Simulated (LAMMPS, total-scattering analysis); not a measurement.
# Which pattern belongs to which temperature?

(K0.19,Li0.81)(Br0.40,I0.60) (K 9.7, Li 40.3, Br 20.2, I 29.8 atom %) was run from a melt by classical molecular dynamics (LAMMPS) with the Lennard-Jones and Coulomb ion parameters for SPC/E (Joung and Cheatham, J. Phys. Chem. B 112, 9020 (2008)), full charges, 600 atoms, and sampled at 1000, 1200 and 1600 K. S(Q) is the Faber–Ziman total, Σ ci cj fi fj (Sij − 1)/⟨f⟩² + 1. Below 4 Å⁻¹ the partials are summed on the cell's own reciprocal vectors (from 0.20 Å⁻¹) and folded with a Gaussian of σ = 0.07 Å⁻¹; above it they are transforms of g(r) out to 15.7 Å, tapered over the last 40 %. X-rays take neutral-atom form factors, neutrons coherent lengths (K 3.67, Li -1.93, Br 6.79, I 5.28 fm). Absorption by Li is ignored. G(r) = 4πrρ₀[g(r) − 1] carries the resolution of a Lorch-windowed transform up to 20 Å⁻¹. The patterns are simulated, not measured. These ion parameters were fitted for water; with full charges and no polarisation the melts tend to be sluggish and to freeze at too high a temperature.

neutron S(Q):

```csv
Q (Å⁻¹),A,B,C
1.00,-1.59,-1.65,-1.35
1.25,-1.06,-1.22,-0.53
1.50,1.92,1.66,2.45
1.75,4.19,4.84,3.19
2.00,1.63,1.78,1.51
2.25,0.56,0.41,0.67
2.50,0.31,0.13,0.43
2.75,0.45,0.37,0.60
3.00,0.84,0.84,0.82
3.25,1.05,1.06,0.94
3.50,1.08,1.04,0.96
3.75,1.09,1.09,1.07
4.00,1.18,1.18,1.14
4.25,1.19,1.24,1.17
4.50,1.15,1.15,1.12
4.75,1.01,1.00,1.00
5.00,0.87,0.86,0.89
5.25,0.81,0.80,0.86
5.50,0.84,0.83,0.89
5.75,0.96,0.95,0.96
6.00,1.07,1.08,1.03
6.25,1.10,1.13,1.08
6.50,1.10,1.12,1.08
6.75,1.05,1.06,1.05
7.00,1.00,0.99,1.01
7.25,0.95,0.95,0.97
7.50,0.94,0.92,0.96
7.75,0.95,0.95,0.97
8.00,0.98,0.99,0.98
```

Maxima of the neutron G(r), r in Å (Å⁻²): A: 4.39 (2.2), 8.24 (0.8); B: 4.38 (2.5), 8.16 (1.1); C: 4.43 (1.6), 8.43 (0.6).

**Question.** Match A to C with the temperatures and say which state each is in.

The highest of the first maxima of G(r) sinks as thermal motion grows: B 2.46, A 2.18, C 1.56. The oscillations beyond 6 Å have r.m.s. B 0.68, A 0.59, C 0.38 Å⁻².

| pattern | T (K) | state | density (g/cm³) | largest m.s.d. (Å²) | Q6 |
| --- | --- | --- | --- | --- | --- |
| B | 1000 | liquid | 2.288 | 27.05 | 0.03 |
| A | 1200 | liquid | 2.170 | 32.03 | 0.02 |
| C | 1600 | liquid | 1.836 | 81.36 | 0.03 |

Q6 is the global bond-order parameter: in a liquid or glass it falls as one over the root of the number of bonds (a few hundredths in 600 atoms, up to 0.15 in 64), and in a crystal it lies between about 0.1 and 0.65 by structure.

Measured cost of a run of the study that this comes from (LAMMPS, dynamics of 29138 steps in all, K58Li242I179Br121, 600 atoms): 52 s on 1 thread of Intel Xeon Platinum 8559C (Emerald Rapids), shared host.

[Logs are printed without paths, hosts, clocks, repeated set-up lines and the standing remarks that a program may print on its own settings, such as how far it seeks lower states.]
